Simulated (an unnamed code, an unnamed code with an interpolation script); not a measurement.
Rows from a G0W0 calculation on Zr3N4 (I-43d) (unnamed code; G0W0 on LDA, plane waves, PAW; PAW set soft_1; 4×4×4 mesh, 638 empty bands, screening to 150 eV, PAW set soft_1 files), in eV. Spin-orbit coupling is left out.

| row | k | band | start | Σx | Σc at the solution | Vxc |
| --- | --- | --- | --- | --- | --- | --- |
| A | Γ | c6 | 19.248 | -12.237 | -5.318 | -18.329 |
| B | Γ | v1 | 15.887 | -21.099 | 2.395 | -18.732 |
| C | Γ | v4 | 14.640 | -20.863 | 2.753 | -18.052 |
| D | Γ | c3 | 17.329 | -11.382 | -4.793 | -16.905 |
| E | Γ | v7 | 14.068 | -19.922 | 2.451 | -17.444 |
| F | Γ | c1 | 16.509 | -11.118 | -4.541 | -16.342 |

Question: Work out each quasiparticle level and how far it moved.

The quasiparticle equation reads E = start + Σx + Σc(E) − Vxc.

| row | E (eV) | shift (eV) |
| --- | --- | --- |
| A | 20.022 | +0.773 |
| B | 15.916 | +0.028 |
| C | 14.582 | −0.058 |
| D | 18.059 | +0.730 |
| E | 14.040 | −0.028 |
| F | 17.192 | +0.683 |

Limits: not at the basis limit; no spin-orbit coupling; coarse k mesh.

The run (unnamed code, G0W0, LDA, Zr3N4, 14 atoms, k-mesh 4×4×4, cutoff 420 eV, 638 empty bands, screening cutoff 150 eV, contour deformation) took 2.1 min on 1 × NVIDIA H100 80GB HBM3 (shared by up to 6 runs) with 3 threads of AMD EPYC 7R13 (Zen 3), shared host.

[Runs of the session that timed out or met a known fault of the program may be left out.]

[Hosts, paths, dates, database ids (printed as entryN), source tags and the programs' standing remarks are cut or masked in the printed files.]
